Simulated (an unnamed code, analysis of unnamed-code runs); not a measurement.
# Al_Si in SiO2 (P3_121), charge −1, part 2 of 2

Aim: the structure, spin and electronic states of Al_Si in SiO2 (P3_121) with charge −1. The model is a cell of 72 host atoms with 1 Si taken out and 1 Al put in.

unnamed code; plane-wave PAW DFT, PBE; relaxation and single points of a defect supercell at fixed charge in a uniform background.

So far: The structure; Relaxation, PBE.

## (3) Single point on the relaxed structure

Level of this step: plane-wave PAW DFT, PBE; single point of a charged defect supercell on the structure relaxed with PBE; PAW set soft_1 (unnamed code).

This run also reports how far each state near the gap is spread.

Input file qm1.point/input.yaml:

```yaml
crystal:
  checkpoint: "../qm1.relax_smeared.run"
  host: checkpoint
total_charge: -1
basis:
  ecutwfc: 420
  xc_grid: 2
hamiltonian:
  xc: pbe
  pseudopotentials: { kind: paw, paw: { folder: soft_1 } }
kpoints:
  mp_grid: { grid: [1, 1, 1] }
scf:
  occupations: { method: fermi_dirac, width: 0.01 }
  max_iter: 60
output:
  forces: true
  eigenvalues: true
  charged_corrections:
    epsilon: [2.49, 2.49, 2.52]
    static_epsilon: [4.64, 4.64, 4.86]
    defect_position: [0.261765, 0.261765, 0.5]
  eigenstates: { localisation: true }
  populations: true
  band_densities: [{ bands: [v1, v1] }, { bands: [c1, c1] }]
  write_density: true
  write_potential: true
  volumetric_format: npy
  elf: true
checkpoint:
  read: "../qm1.relax_smeared.run"
  write: "../qm1.point.run"
  compress: false
  write_wavefunctions: false
  write_every: 100000
```

On the command line:

```
$ dft run input.yaml --threads 4 --pin off --max-ram 7536MiB --backend cpu --events-out ev --progress --plain --runs-dir out
```

Numbers of over 12 decimals in the logs are rounded to 6 here.

The program printed:

```text
[...]
crystal.checkpoint: the structure is that of <dir>, a `relax` run, at its step 6: its result, under pbe at a charge of -1 e; 72 atoms read, 0 with a starting moment; crystal.structure_sha256 for this input is
[...]
Crystal: 72 atoms, lattice volume = 962.188 Å³
Basis set: ecut = 420 eV, 18793 PW (Γ), exchange–correlation on 144×144×150 points (8 copies of the dense FFT grid, shifted against one another)
Bands: 264, of which v1, the nominal top of the filled ones, is band 192 counted from 1 (191 counted from 0)
Symmetry: 1 space group operations
[...]
k-points: 1
[...]
Stability of the state it starts from, as read at its close in the unpolarized treatment: not read negative (Ritz values of 1 − χ₀K, real part plus size of imaginary part, from 1.0 to 1.3, by its mixing steps under no symmetry)
[...]
SCF iter   1: F=—  HF=-42475.040796 eV  |F-HF|=—  |Δ(HF+E_count)|=         —  Δρ=2.46e-6  dr2=4.37e-8  ethr=3.60e-11  ⟨swp⟩=5.0  Hψ=630  notcnv=0
[...]
SCF iter   2: F=-42475.040796 eV  HF=-42475.040796 eV  |F-HF|=3.84e-9  |Δ(HF+E_count)|=   3.20e-9  Δρ=7.16e-7  dr2=5.09e-9  ethr=1.14e-11  ⟨swp⟩=9.0  Hψ=1616  notcnv=0
SCF 1 converged in 2 iterations: F = -42475.040796 eV  dr2 = 5.09e-9
[...]
SCF converged after 2 iterations
Free energy (F): -42475.040796 eV
[...]
Internal energy: -42475.040796 eV  (E = F + TS)
E sigma→0 (E₀):  -42475.040796 eV
Fermi energy:    5.060008 eV
[...]
--- Forces (eV/Å), atoms counted from 1 ---
  atom   1  Si     0.00038987     0.00048885     0.00016788
  atom   2  Si    -0.00085356    -0.00050996     0.00029474
  [... 1 atom left out ...]
  atom   4  O     -0.00122637     0.00250228    -0.00415104
  [... 4 atoms left out ...]
  atom   9  O     -0.00263164     0.00057118     0.00205193
  atom  10  Al     0.00102457     0.00053652    -0.00025597
  [... 1 atom left out ...]
  atom  12  Si    -0.00027681    -0.00012845    -0.00040659
  [... 1 atom left out ...]
  atom  14  O      0.00263777    -0.00212242    -0.00212725
  [... 1 atom left out ...]
  atom  16  O      0.00264375     0.00015775     0.00421300
  [... 13 atoms left out ...]
  atom  30  Si    -0.00026677     0.00109697     0.00121777
  [... 7 atoms left out ...]
  atom  38  Si     0.00089645    -0.00018578    -0.00071292
  [... 6 atoms left out ...]
  atom  45  O      0.00142273    -0.00050915    -0.00014285
  [... 27 atoms left out ...]
  max |Σ_I F_I| component: 3.21e-5 eV/Å
[...]
F Makov-Payne    = n/a  (the rows are of the electrons' constant alone; dft place-levels tells what screens the charge)
[...]
--- Band table (eV) ---
[...]
--- Löwdin populations: 72 sites ---
  site symbol       q [e]
     0     Si      2.2757
     1     Si      2.2995
  [... 1 atom left out ...]
     3      O      6.8251
  [... 4 atoms left out ...]
     8      O      6.8267
     9     Al      1.6205
  [... 1 atom left out ...]
    11     Si      2.2995
  [... 1 atom left out ...]
    13      O      6.8267
  [... 1 atom left out ...]
    15      O      6.8251
  [... 13 atoms left out ...]
    29     Si      2.2995
  [... 7 atoms left out ...]
    37     Si      2.2995
  [... 6 atoms left out ...]
    44      O      6.7613
  [... 27 atoms left out ...]
  spilling = 0.013420 (of n_electrons = 384.000000)
--- Band densities, each state counted as filled ---
  window                                       electrons  max residual (eV)  cut levels
  bands: [v1, v1]                               2.000000             3.1e-9           0
  bands: [c1, c1]                               2.000000             3.0e-5           0
```

The job ended after 5.7 s (4 threads of Arm Neoverse V1, shared host; peak memory 1 GiB; 21 s of CPU time).

States next to the filling edge at the first k-point, on the run's own zero (eigenstates.tsv). The participation number counts the atoms that a state is spread over, of 72; bands count from 0.

```csv
spin,band,energy (eV),occupation,participation,largest share on,share
both,186,1.855,2.00,18.6,O9,0.12
both,187,1.888,2.00,18.4,O16,0.10
both,188,2.042,2.00,13.5,O9,0.13
both,189,2.306,2.00,7.8,O14,0.21
both,190,2.349,2.00,7.9,O9,0.21
both,191,2.513,2.00,6.4,O4,0.25
both,192,7.607,0.00,68.7,O59,0.02
both,193,9.495,0.00,59.7,O24,0.03
both,194,9.506,0.00,56.4,O63,0.03
both,195,9.756,0.00,64.0,O60,0.02
both,196,9.781,0.00,46.1,Si55,0.05
```

Under PBE at the zone centre alone, the highest filled state is spread over 6 of 72 atoms, and the lowest empty one, 5.09 eV above it, is spread over 69 of 72 atoms.

Valence electrons by atom (Löwdin), nearest atoms first, with the excess over far atoms of the same element, which can also hold differences between inequivalent host sites (the log counts sites from 0):

```csv
atom,distance from the centre (Å),electrons,excess
Al10,0.08,1.620,-
O4,1.70,6.825,0.064
O16,1.70,6.825,0.064
O14,1.79,6.827,0.066
O9,1.79,6.827,0.066
Si2,3.09,2.300,0.022
Si12,3.09,2.300,0.022
Si30,3.17,2.300,0.022
```

Smooth density of the highest filled band in the ac plane at fractional y = 0.262, through the centre, with atoms of Si and O and Al within 0.45 Å of it.

Ten steps, logarithmic in the rise over the least value, from '0' (0.00 Å⁻³) to '9' (0.29 Å⁻³), each cell a mean:
```
0000000000000000000000000000
0000000000010000001100000000
0000000000000000001100000000
0000000000000000000000000000
0000000000000000000000000000
0000000000000000000000000000
0000000111000000000000000000
0000001232100000000000000000
0000001343200000000000000000
0000000232100000000000000000
0000000010012210000000000000
0000000000146531000000000121
0001000000179852001000000453
0001453102358742012000001343
0026997301454210011221001100
0147996300233200001321000000
0035664200011100000110000000
0001221000000000000000000000
0000000000000000000000000000
0000000000000000000000000000
0000000000000000000000000000
0000000000000000000000000000
0000000000000000000000000000
0000000000000000000000000000
```
Columns run along a (10.0 Å), rows up along c (11.0 Å). Atoms in or near the plane, at fractional coordinates: Si at (0.26, 0.00), Si at (0.00, 0.33), O at (0.44, 0.44), Al at (0.27, 0.50), Si at (0.00, 0.83), O at (0.42, 0.94), Si at (0.76, 0.00), Si at (0.51, 0.33), O at (0.93, 0.44), Si at (0.77, 0.50), Si at (0.50, 0.83), O at (0.92, 0.94).

Smooth density of the lowest empty band in the ac plane at fractional y = 0.262, through the centre, with atoms of Si and O and Al within 0.45 Å of it.

Values in units of 1e-2 Å⁻³, 13 rows by 16 columns, each cell a mean:
```
0.1 0.1 0.3 0.1 0.3 0.1 1.4 0.4 0.2 0.1 0.3 0.1 0.2 0.2 1.5 0.4
0.3 0.1 0.7 0.2 0.2 0.1 0.4 0.2 0.3 0.1 0.6 0.1 0.2 0.1 0.5 0.2
0.2 0.3 0.2 0.1 0.2 0.2 0.4 0.4 0.2 0.2 0.1 0.1 0.2 0.3 0.4 0.4
0.1 0.2 0.2 0.2 0.2 0.2 0.3 0.2 0.1 0.1 0.2 0.2 0.2 0.3 0.3 0.2
0.1 0.2 0.2 0.1 0.1 0.1 0.2 0.1 0.1 0.2 0.2 0.2 0.2 0.2 0.2 0.2
0.2 0.2 0.2 0.1 0.1 0.2 0.1 0.1 0.2 0.2 0.3 0.3 0.3 0.3 0.2 0.2
0.1 0.1 0.1 0.1 0.1 0.1 0.1 0.1 0.1 0.2 0.2 0.3 0.2 0.1 0.3 0.1
0.1 0.1 0.2 0.1 0.1 0.1 0.5 0.5 0.1 0.1 0.4 0.2 0.1 0.1 1.1 0.3
0.2 0.1 0.2 0.1 0.1 0.2 0.2 0.2 0.1 0.2 0.2 0.1 0.1 0.1 0.2 0.2
0.1 0.2 0.1 0.2 0.2 0.2 0.3 0.3 0.1 0.2 0.2 0.2 0.2 0.2 0.3 0.3
0.1 0.1 0.2 0.2 0.2 0.2 0.2 0.2 0.1 0.1 0.2 0.2 0.2 0.2 0.2 0.1
0.2 0.2 0.3 0.2 0.2 0.3 0.3 0.2 0.2 0.2 0.3 0.3 0.3 0.3 0.3 0.2
0.2 0.3 0.4 0.4 0.3 0.3 0.1 0.1 0.2 0.3 0.4 0.5 0.3 0.4 0.1 0.1
```
Columns run along a (10.0 Å), rows up along c (11.0 Å). Atoms in or near the plane, at fractional coordinates: Si at (0.26, 0.00), Si at (0.00, 0.33), O at (0.44, 0.44), Al at (0.27, 0.50), Si at (0.00, 0.83), O at (0.42, 0.94), Si at (0.76, 0.00), Si at (0.51, 0.33), O at (0.93, 0.44), Si at (0.77, 0.50), Si at (0.50, 0.83), O at (0.92, 0.94).

Valence density in the ac plane at fractional y = 0.262, through the centre, with atoms of Si and O and Al within 0.45 Å of it. It is the smooth field of the valence electrons, not physical close to the nuclei.

Ten steps, logarithmic in the rise over the least value, from '_' (0.0 e/Å³) to '@' (5.6 e/Å³), each cell a mean:
```
--::::==++++==--==**##%%%%++--::::==++++==--==**##%%%%**
==--==**####**====**%%@@@@##==--==**####**====**%%@@@@##
====++##%%%%++----==**####**====++##%%##++----==**%%##**
::--++****++==::..::--======----++****++==::..::--======
----------::..______..::------====----::..______..::----
====--::..____________..::==++++==::..____________..::==
====--..______________..::--====--::..____________..::--
::::....____........____..::----::..______....______..::
....______..::::::::..____........____....::::..________
________..::------::..______________..::------::..______
________..::::::::::::::::..________..----==----::::....
..____..::::......--==++++==::..__..::----::--==++++==--
--::::--====--..::==**%%%%##==::::--==++==----++##%%%%**
==--==++****++----==**@@@@%%++----++####**====++%%@@@@##
====++##%%%%++--::--++####**++==++**%%%%**==--==**####**
----++**##**==::....::======----==******++--....--======
----======--::..____..::--------====----::..____..::----
++====::::..__________..::--==++==::....__________..::==
====--::________________::--====--::..____________..::--
----::..______....______..::----::..________________..::
......____..::::::....______......____....::::..______..
________..::--==--::..______________..::------::..______
______..::----------::::..__________::----------::::....
..__....------::--==++++==--..__....------::--==++++==--
```
Columns run along a (10.0 Å), rows up along c (11.0 Å). Atoms in or near the plane, at fractional coordinates: Si at (0.26, 0.00), Si at (0.00, 0.33), O at (0.44, 0.44), Al at (0.27, 0.50), Si at (0.00, 0.83), O at (0.42, 0.94), Si at (0.76, 0.00), Si at (0.51, 0.33), O at (0.93, 0.44), Si at (0.77, 0.50), Si at (0.50, 0.83), O at (0.92, 0.94).

From the caveats of place-levels on the PBE run of this state at the zone centre alone, each cut to its opening words:

- charge −1: it parts from the run at its places by a charge that spreads by about 2.5 Å along one vector (1.9 Å or more is wide), by its potential at epsilon [2.49, 2.49, [...]
- charge −1: its only k-point is the zone centre, where a defect's energies can be off by tenths of an eV or more
- charge −1: its displacements don't fall off away from the defect: farther atoms stand 0.052 Å off the host's places

## (4) What came out

| Property | Result |
| --- | --- |
| charge | −1 |
| total moment | none, the run has no spin polarisation |
| energy gained in the first finished relaxation of this state as set up | 4.23 eV, from the randomly displaced start |
| largest displacement from the ideal sites | 0.20 Å |
| neighbours of Al10 | O 1.74, O 1.74, O 1.75, O 1.75, Si 3.13, Si 3.13, Si 3.14, Si 3.14 Å |
| move of Al10 off its site | 0.07 Å |
| highest filled state at the first k-point | spread over 6 of 72 atoms |
| lowest empty state at the first k-point | 5.09 eV above it, spread over 69 of 72 atoms |

What this shows: At charge −1 the cell relaxes by 4.23 eV from its start (a figure that depends in part on that start) in its first finished relaxation; after the last one (PBE) atoms stand up to 0.20 Å from the ideal sites; at the first k-point the highest filled state is spread over 6 of 72 atoms and the lowest empty one lies 5.09 eV above it. place-levels (PBE) holds charge −1 at 0 μB. The energy fell by 4.231 eV from the randomly displaced start; against the sites as typed, O14 ends farthest off, by 0.20 Å, once the mean shift is taken out. Against a neutral run at the same places, place-levels reads the difference in charge as wide (2.46 Å where it is widest against the cell, wide from 1.91 Å); the carrier so read can be that of either run. Limits: sampling at the zone centre alone can move energies of charged and open-shell states by tenths of an eV or more in cells of this size; PBE makes the gap too small and tends to spread out bound carriers.

[Logs are printed without paths, hosts, clocks, repeated set-up lines and the standing remarks that a program may print on its own settings, such as how far it seeks lower states.]

[Hosts, paths, dates, database ids (printed as entryN), source tags and the programs' standing remarks are cut or masked in the printed files.]

[A defect's name tells the site on which it was built; relaxed atoms can leave that site.]

[For some hosts the program warned that the k-mesh of the response run may be too coarse for force constants and the static dielectric constant; such warnings are not shown here.]
